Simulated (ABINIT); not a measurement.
# TaAgO3 (Pm-3m): RPA correlation energy against the basis, part 2 of 2

How does the RPA correlation energy of TaAgO3 (Pm-3m) approach its basis limit?

ABINIT 10.8.3.22 (patched build); PBEsol and many-body steps on it, plane waves.

So far. Step 2 (Empty states on the mesh, 2×2×2 mesh, 235 bands): On this mesh the gap is 1.588 eV. Step 3 (RPA energy: 2×2×2 mesh, 56 bands, screening to 43.5 eV): Local fields lower ε∞ by 3 %. On a Γ-centred mesh this coarse the value itself is usually too large, while a short band sum pulls it down.

## (5) RPA energy: 2×2×2 mesh, 149 bands, screening to 108.8 eV

Level of this step: RPA screening on PBEsol, plane waves, norm-conserving pseudopotentials (ABINIT).

File run.abi:

```
acell 3*1.0 Angstrom
rprim 
  3.999370000000 0.000000000000 0.000000000000
  0.000000000000 3.999370000000 0.000000000000
  0.000000000000 0.000000000000 3.999370000000
ntypat 3
znucl 73 47 8
natom 5
typat 1 2 3 3 3
xred 
  0.000000000000 0.000000000000 0.000000000000
  0.500000000000 0.500000000000 0.500000000000
  0.000000000000 0.000000000000 0.500000000000
  0.000000000000 0.500000000000 0.000000000000
  0.500000000000 0.000000000000 0.000000000000
pp_dirpath "pseudos"
pseudos "Ta.upf, Ag.upf, O.upf"
ecut 37
ngkpt 2 2 2
nshiftk 1
shiftk 0 0 0
kptopt 1
chksymbreak 0
istwfk *1
occopt 1
irdwfk 1
optdriver 3
nband 149
ecuteps 4
inclvkb 2
awtr 1
symchi 1
gwcalctyp 1
nfreqre 0
nfreqim 8
gwrpacorr 1
indata_prefix "in"
outdata_prefix "out"
tmpdata_prefix "tmp"
```

Command:

```bash
abinit run.abi > log
```

Numbers of over 12 decimals in the logs are rounded to 6 here.

Output:

```text
.Version 10.8.3.22 of ABINIT. v10.8.2 released Aug 2026.

 Symmetries : space group Pm -3 m (#221); Bravais cP (primitive cubic)
[... echo of the input left out ...]
== DATASET  1 ==================================================================
-   mpi_nproc: 1, omp_nthreads: -1 (-1 if OMP is not activated)

--- !DatasetInfo
iteration_state: {dtset: 1, }
dimensions: {natom: 5, nkpt: 4, mband: 149, nsppol: 1, nspinor: 1, nspden: 1, mpw: 4697, }
cutoff_energies: {ecut:  37.0, pawecutdg:  -1.0, }
[...]
[... chi0 elements left out ...]
  [... further frequencies ...]

 For q-point:  0.000010 0.000020 0.000030
  dielectric constant =  11.7008
  dielectric constant without local fields =  12.2702

  Average fulfillment of the sum rule on Im[epsilon] for q-point    1 :     68.68  [%]
[... wings left out ...]
  q-point number  2        q = ( 0.500000, 0.000000, 0.000000) [r.l.u.]
--------------------------------------------------------------------------------
[... chi0 elements left out ...]
  [... further frequencies ...]

  Average fulfillment of the sum rule on Im[epsilon] for q-point    2 :     75.62  [%]

 [... 2 further q-points ...]
```

Run time: 69 s. Hardware: 1 MPI rank of Arm Neoverse V2, shared host; peak memory 0.33 GiB.

This step gave:

- ε∞ with local fields, on this mesh, along the program's q direction: 11.70
- the same without local fields: 12.27
- plasma frequency: 32.83 eV
- plane waves in the screening matrix: 171
- RPA correlation energy: -40.08 eV

## (6) RPA energy: 2×2×2 mesh, 215 bands, screening to 144.2 eV

Edit run.abi of step 5 so:

```diff
@@ -27,4 +27,4 @@
 optdriver 3
-nband 149
-ecuteps 4
+nband 215
+ecuteps 5.3
 inclvkb 2
```

Command:

```bash
abinit run.abi > log
```

Output:

```text
.Version 10.8.3.22 of ABINIT. v10.8.2 released Aug 2026.

 Symmetries : space group Pm -3 m (#221); Bravais cP (primitive cubic)
[... echo of the input left out ...]
== DATASET  1 ==================================================================
-   mpi_nproc: 1, omp_nthreads: -1 (-1 if OMP is not activated)

--- !DatasetInfo
iteration_state: {dtset: 1, }
dimensions: {natom: 5, nkpt: 4, mband: 215, nsppol: 1, nspinor: 1, nspden: 1, mpw: 4697, }
cutoff_energies: {ecut:  37.0, pawecutdg:  -1.0, }
[...]
[... chi0 elements left out ...]
  [... further frequencies ...]

 For q-point:  0.000010 0.000020 0.000030
  dielectric constant =  11.6828
  dielectric constant without local fields =  12.2762

  Average fulfillment of the sum rule on Im[epsilon] for q-point    1 :     78.32  [%]
[... wings left out ...]
  q-point number  2        q = ( 0.500000, 0.000000, 0.000000) [r.l.u.]
--------------------------------------------------------------------------------
[... chi0 elements left out ...]
  [... further frequencies ...]

  Average fulfillment of the sum rule on Im[epsilon] for q-point    2 :     83.68  [%]

 [... 2 further q-points ...]
```

The job ended after 2.4 min (1 MPI rank; peak memory 0.53 GiB).

This step gave:

```yaml
eps_infinity_with_local_fields_on_this_mesh_along_the_program_s_q_direction: 11.68
the_same_without_local_fields: 12.28
plasma_frequency: 32.83 eV
plane_waves_in_the_screening_matrix: 251
rpa_correlation_energy: -48.49 eV
```

## (7) RPA energy: 2×2×2 mesh, 92 bands, screening to 136.1 eV, 2 frequencies

Edit run.abi of step 6 so:

```diff
@@ -27,4 +27,4 @@
 optdriver 3
-nband 215
-ecuteps 5.3
+nband 92
+ecuteps 5
 inclvkb 2
@@ -34,3 +34,3 @@
 nfreqre 0
-nfreqim 8
+nfreqim 2
 gwrpacorr 1
```

Command:

```bash
abinit run.abi > log
```

Output:

```text
.Version 10.8.3.22 of ABINIT. v10.8.2 released Aug 2026.

 Symmetries : space group Pm -3 m (#221); Bravais cP (primitive cubic)
[... echo of the input left out ...]
== DATASET  1 ==================================================================
-   mpi_nproc: 1, omp_nthreads: -1 (-1 if OMP is not activated)

--- !DatasetInfo
iteration_state: {dtset: 1, }
dimensions: {natom: 5, nkpt: 4, mband: 92, nsppol: 1, nspinor: 1, nspden: 1, mpw: 4697, }
cutoff_energies: {ecut:  37.0, pawecutdg:  -1.0, }
[...]
[... chi0 elements left out ...]
  [... further frequencies ...]

 For q-point:  0.000010 0.000020 0.000030
  dielectric constant =  11.6649
  dielectric constant without local fields =  12.2404

  Average fulfillment of the sum rule on Im[epsilon] for q-point    1 :     49.27  [%]
[... wings left out ...]
  q-point number  2        q = ( 0.500000, 0.000000, 0.000000) [r.l.u.]
--------------------------------------------------------------------------------
[... chi0 elements left out ...]
  [... further frequencies ...]

  Average fulfillment of the sum rule on Im[epsilon] for q-point    2 :     58.96  [%]

 [... 2 further q-points ...]
```

The job ended after 39 s (1 MPI rank; peak memory 0.29 GiB).

This step gave:

```
ε∞ with local fields, on this mesh, along the program's q direction : 11.66
the same without local fields                                       : 12.24
plasma frequency                                                    : 32.83 eV
plane waves in the screening matrix                                 : 251
RPA correlation energy                                              : -32.28 eV
```

## (8) The rungs together

Times are wall times on 1 MPI rank of Arm Neoverse V2, shared host, good to a factor of about two.

```csv
bands,cutoff (eV),plane waves,frequencies,E_c (eV/atom),time
56,43.5,33,8,-2.739,15 s
92,70.7,81,8,-5.420,31 s
149,108.8,171,8,-8.016,69 s
215,144.2,251,8,-9.697,2.4 min
92,136.1,251,2,-6.455,39 s
```

## (9) Summary of results

| Property | Result |
| --- | --- |
| 2×2×2 mesh, 56 bands, screening to 43.5 eV | -2.739 eV/atom |
| 2×2×2 mesh, 92 bands, screening to 70.7 eV | -5.420 eV/atom |
| 2×2×2 mesh, 149 bands, screening to 108.8 eV | -8.016 eV/atom |
| 2×2×2 mesh, 215 bands, screening to 144.2 eV | -9.697 eV/atom |
| limit by the two highest rungs | -12.89 eV/atom |

**Reading.** Rows off the diagonal of bands and cutoff are checks and stay out of the ladder. The energy is still falling: −1.681 eV/atom over the last rung. A line in cutoff^(−3/2) puts the limit near -12.89 eV/atom, 33 % beyond the top rung; the pair below gives -10.87, so the estimate is rough. The value holds the valence electrons of these pseudopotentials alone, on one mesh; differences between structures converge far faster than the total.

[Paths, hosts, dates, memory and timing lines, banners, echoed tables and standing remarks are left out of the program output.]

[Logs are printed without paths, hosts, clocks, repeated set-up lines and the standing remarks that a program may print on its own settings, such as how far it seeks lower states.]

[Runs of the session that timed out or met a known fault of the program may be left out.]

[Hosts, paths, dates, database ids (printed as entryN), source tags and the programs' standing remarks are cut or masked in the printed files.]

[G0W0 gaps are taken among the corrected bands and points alone; a level outside them can change the order at an edge.]

[Where the unnamed code stands beside ABINIT at settings called matched, ABINIT's density can come from a denser mesh and the files from another edition; pairs whose starting gaps differed by over 0.03 eV were left out, so agreement reads better than it is.]
